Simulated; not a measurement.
# NaNbO3 (R-3): how G0W0 depends on its starting point, part 2 of 2

How much of the starting functional survives in the G0W0 gap of NaNbO3 (R-3)?

G0W0 on several functionals, plane waves, PAW. Known limits of the many-body steps: not at the basis limit; no spin-orbit coupling.

So far. Step 2 (G0W0 on LDA): The gap on the mesh goes from 4.13 eV to 6.15 eV, a correction of +2.02 eV. Between the two edge states, bare exchange in place of the xc potential would open the gap by 11.25 eV, and correlation takes back 9.24 eV.

In doubt: masses and optical values from hybrid runs of this build are listed as unsure (steps 3, 4), which bears on the screening that GW takes from such a start.

## (3) G0W0 on HSE06

One-shot GW remembers its start. Another functional's orbitals and levels show by how much.

This step: G0W0 on HSE06, plane waves, PAW.

input.yaml

```yaml
crystal:
  lattice:
    - [2.6675, 1.5400818431, 5.2036666667]
    - [-2.6675, 1.5400818431, 5.2036666667]
    - [0.0, -3.0801636861, 5.2036666667]
  atoms:
    - { symbol: Na, position: [0.3582440726, 0.3582440726, 0.3582440726] }
    - { symbol: Na, position: [0.6417559274, 0.6417559274, 0.6417559274] }
    - { symbol: Nb, position: [0.149572231, 0.149572231, 0.149572231] }
    - { symbol: Nb, position: [0.850427769, 0.850427769, 0.850427769] }
    - { symbol: O, position: [0.5598637174, 0.9713129731, 0.1832226027] }
    - { symbol: O, position: [0.1832226027, 0.5598637174, 0.9713129731] }
    - { symbol: O, position: [0.9713129731, 0.1832226027, 0.5598637174] }
    - { symbol: O, position: [0.4401362826, 0.0286870269, 0.8167773973] }
    - { symbol: O, position: [0.8167773973, 0.4401362826, 0.0286870269] }
    - { symbol: O, position: [0.0286870269, 0.8167773973, 0.4401362826] }
kpoints:
  mp_grid: { grid: [4, 4, 4] }
hamiltonian:
  xc: hse06
scf:
  occupations: { method: fixed }
gw:
  n_empty_bands: 703
  ecut_chi: 180.0
  qp_bands: [v3, c3]
  qp_kpoints: band_edges
  screening: { model: contour_deformation }
```

The run is started by

```sh
$ dft run input.yaml --threads 3 --pin off --max-ram 92160MiB --backend cuda --events-out ev --progress --plain --runs-dir out --devices 1 --max-vram 13GiB
```

Numbers of over 12 decimals in the logs are rounded to 6 here.

What it wrote:

```text
GPUs: using 1 of 1 available (devices: 1).
[...]
davidson cushion auto → on  (no smearing: the cushion is to keep the highest requested band from converging to the state above it; pin scf.eigensolver.cushion to override)
[...]
GPU FFT provider: cuFFT
GPU libraries: cuBLAS 13.8.2, cuFFT 12.4.0, cuSOLVER 12.3.4
Crystal: 10 atoms, lattice volume = 128.265 Å³
Basis set: ecut = 420 eV, 2489 PW (Γ)
Bands: 50, of which v1, the nominal top of the filled ones, is band 40 counted from 1 (39 counted from 0)
Symmetry: 6 space group operations
[...]
k-points: 14 of 64
[...]
GPU buffer pool allocated for 91125 grid points (all kernels)
[...]
SCF iter   1: F=—  HF=-15492.322795 eV  |F-HF|=—  |Δ(HF+E_count)|=         —  Δρ=3.85e-3  dr2=7.82e-3  ethr=1.77e-3  ⟨swp⟩=6.0  Hψ=3159  notcnv=0
[...]
SCF iter   2: F=-15492.325925 eV  HF=-15492.325188 eV  |F-HF|=7.37e-4  |Δ(HF+E_count)|=   2.39e-3  Δρ=1.64e-3  dr2=8.26e-4  ethr=9.77e-6  ⟨swp⟩=4.4  Hψ=2228  notcnv=0  defer=1
SCF 1 stopped early in 2 iterations: F = -15492.325925 eV  dr2 = 8.26e-4
[...]
GPU FFT provider: cuFFT
GPU libraries: cuBLAS 13.8.2, cuFFT 12.4.0, cuSOLVER 12.3.4
[...]
GPU buffer pool allocated for 91125 grid points (all kernels)
[...]
Frozen-core exchange: fock
[...]
Internal energy: -15495.619590 eV  (E = F + TS)
E sigma→0 (E₀):  -15495.619590 eV
Fermi energy:    4.772980 eV
[...]
--- Band table (eV; the first three rows and the last of 14) ---
  k-point 0: bands = [... 36 lower, 4.3512, 4.6068, 4.6068, 4.6877, 11.0645, 11.0773, 11.4469, 11.4469, ... 1 higher]
  k-point 1: bands = [... 36 lower, 4.3459, 4.4620, 4.6418, 4.7036, 10.7772, 10.8947, 11.2172, 11.3866, ... 1 higher]
  k-point 2: bands = [... 36 lower, 4.3768, 4.4689, 4.6299, 4.7431, 10.5391, 10.8366, 11.0409, 11.3667, ... 1 higher]
  k-point 13: bands = [... 36 lower, 4.3671, 4.6516, 4.6516, 4.6686, 10.8606, 11.3505, 11.4417, 11.4417, ... 1 higher]
  guard bands above this table: 5 of the run's 50 bands. The solve was not asked for them (output.publish_guard_bands: true or output.eigenvalues: true publishes all)
[...]
0    38      4.6068   -25.9897     3.8038   -21.9741  0.7787     4.3946     4.3950  root
     0    39      4.6068   -25.9897     3.8038   -21.9741  0.7787     4.3946     4.3950  root
     0    40      4.6877   -25.7779     3.8037   -21.7711  0.7759     4.4842     4.4846  root
     0    41     11.0645   -13.3609    -5.0910   -19.1895  0.8033    11.8076    11.8021  root
     0    42     11.0773   -13.0214    -4.7808   -18.5302  0.8051    11.8104    11.8053  root
     0    43     11.4469   -14.2057    -4.8072   -19.8344  0.7989    12.2751    12.2683  root
     1    38      4.4620   -25.4706     3.8261   -21.4079  0.7761     4.2249     4.2255  root
     1    39      4.6418   -25.8559     3.8071   -21.8369  0.7777     4.4294     4.4298  root
[...]
13    40      4.6686   -25.5004     3.8391   -21.4495  0.7741     4.4563     4.4568  root
    13    41     10.8606   -12.9166    -5.0115   -18.6389  0.8080    11.5762    11.5714  root
    13    42     11.3505   -13.4798    -4.8687   -19.0948  0.8005    12.1026    12.0969  root
    13    43     11.4417   -14.2664    -4.7760   -19.8703  0.7990    12.2764    12.2696  root
[key lines of the parts left out:]
Free energy (F): -15495.619590 eV
```

It took 2.7 min on 1 × NVIDIA H100 80GB HBM3 (shared by 6 runs) with 3 threads of AMD EPYC 7R13 (Zen 3), shared host; peak memory 2.8 GiB; 3.8 min of CPU time.

Numbers from this step:

```yaml
bands_summed: 743
rpa_eps_infinity_on_this_mesh_eigenvalues: 2.446, 3.480, 3.480
plane_waves_in_the_screening_matrix: 713
q_points_in_the_mesh: 64
g0w0_gap_on_the_mesh: 6.660 eV
k_of_the_valence_top: 0, -0.5, -0.5
k_of_the_conduction_bottom: 0, -0.5, -0.5
starting_gap_on_the_mesh: 5.708 eV
z_at_the_valence_top: 0.7774
z_at_the_conduction_bottom: 0.8125
least_direct_g0w0_gap_on_the_computed_points: 6.660 eV
```

Against the run with 4×4×4 mesh, 703 empty bands, screening to 180 eV on LDA, the gap moves by +0.51 eV, while the start moved by +1.58 eV.

## (4) G0W0 on PBE0

This step: G0W0 on PBE0, plane waves, PAW.

input.yaml: that of step 3 with these lines changed.

```diff
@@ -19,3 +19,3 @@
 hamiltonian:
-  xc: hse06
+  xc: pbe0
 scf:
```

What it wrote:

```text
GPUs: using 1 of 1 available (devices: 1).
[...]
GPU FFT provider: cuFFT
GPU libraries: cuBLAS 13.8.2, cuFFT 12.4.0, cuSOLVER 12.3.4
Crystal: 10 atoms, lattice volume = 128.265 Å³
Basis set: ecut = 420 eV, 2489 PW (Γ)
Bands: 50, of which v1, the nominal top of the filled ones, is band 40 counted from 1 (39 counted from 0)
Symmetry: 6 space group operations
[...]
k-points: 14 of 64
[...]
1    38      4.0615   -25.4783     3.6814   -21.8168  0.7888     4.0813     4.0813  root
     1    39      4.2449   -25.8597     3.6651   -22.2386  0.7899     4.2890     4.2890  root
[...]
13    40      4.2681   -25.5040     3.6934   -21.8561  0.7868     4.3136     4.3136  root
    13    41     11.2368   -12.8980    -4.8728   -18.2215  0.8193    11.6892    11.6875  root
    13    42     11.7337   -13.4517    -4.7283   -18.6638  0.8126    12.2195    12.2176  root
    13    43     11.8266   -14.2497    -4.6408   -19.4534  0.8109    12.3921    12.3895  root
[key lines of the parts left out:]
Free energy (F): -15495.756862 eV
Fermi energy:    4.378429 eV
```

The job ended after 3.1 min (1 × NVIDIA H100 80GB HBM3 (shared by 6 runs) with 3 threads; peak memory 2.7 GiB; 4.3 min of CPU time).

This step gave:

- bands summed: 743
- RPA ε∞ on this mesh (eigenvalues): 2.377, 3.299, 3.299
- plane waves in the screening matrix: 713
- G0W0 gap on the mesh: 6.906 eV
- k of the valence top: 0, -0.5, -0.5
- k of the conduction bottom: 0, -0.5, -0.5
- starting gap on the mesh: 6.476 eV
- least direct G0W0 gap on the computed points: 6.906 eV

Against the run with 4×4×4 mesh, 703 empty bands, screening to 180 eV on HSE06, the gap moves by +0.25 eV, while the start moved by +0.77 eV.

## (5) Side by side

All on the 4×4×4 mesh with 703 empty bands and screening to 180 eV. Times are wall times on 1 × NVIDIA H100 80GB HBM3 (shared by 6 runs) with 3 threads of AMD EPYC 7R13 (Zen 3), shared host, good to a factor of about two.

```
start  starting gap (eV)  shift (eV)  G0W0 gap (eV)  RPA ε∞ (harmonic mean)  Z (valence, conduction)     time
  LDA               4.13       +2.02           6.15                    3.72               0.74, 0.78     54 s
HSE06               5.71       +0.95           6.66                    3.05               0.78, 0.81  2.7 min
 PBE0               6.48       +0.43           6.91                    2.92               0.79, 0.82  3.1 min
```

How the two edges are built up, in eV (the quasiparticle level is the starting level plus Σx plus Σc less Vxc):

```
  run               edge  start      Σx     Σc     Vxc     Z     QP
  LDA        valence top   5.52  -25.83   4.17  -20.98  0.74   4.83
  LDA  conduction bottom   9.65  -13.66  -5.07  -20.06  0.78  10.98
HSE06        valence top   4.77  -25.91   3.78  -21.94  0.78   4.58
HSE06  conduction bottom  10.48  -13.24  -4.76  -18.76  0.81  11.24
 PBE0        valence top   4.38  -25.92   3.64  -22.34  0.79   4.44
 PBE0  conduction bottom  10.85  -13.22  -4.64  -18.35  0.82  11.34
```

For a hybrid start, Vxc holds its share of exact exchange.

## (6) Results

* G0W0@LDA: 6.15 eV (start 4.13 eV)
* G0W0@HSE06: 6.66 eV (start 5.71 eV)
* G0W0@PBE0: 6.91 eV (start 6.48 eV)
* known limits: not at the basis limit; no spin-orbit coupling

The starting gaps span 2.35 eV and the G0W0 gaps 0.76 eV. Between LDA and PBE0, 0.76 eV of the 2.35 eV survives, 32 %. PBE0 screens less than LDA (ε∞ 2.92 against 3.72). Of the 0.76 eV by which its G0W0 gap is higher, the correlation part gives +0.96 eV, and exchange with the one-particle terms, which follow the orbitals, −0.20 eV. The smallest correction, +0.43 eV, is on PBE0, the start nearest to reproducing itself. Bands and cutoff are finite, so the gap is not at the basis limit. The miss can reach some tenths of an eV and take either sign; the mesh is an error of its own. The many-body steps are scalar-relativistic: spin-orbit coupling is not in them.

[Paths, hosts, dates, memory and timing lines, banners, echoed tables and standing remarks are left out of the program output.]

[Logs are printed without paths, hosts, clocks, repeated set-up lines and the standing remarks that a program may print on its own settings, such as how far it seeks lower states.]

[Runs of the session that timed out or met a known fault of the program may be left out.]

[Cells called generated may have been cut or substituted from an entry of the Crystallography Open Database or the Materials Project.]

[Hosts, paths, dates, database ids (printed as entryN), source tags and the programs' standing remarks are cut or masked in the printed files.]
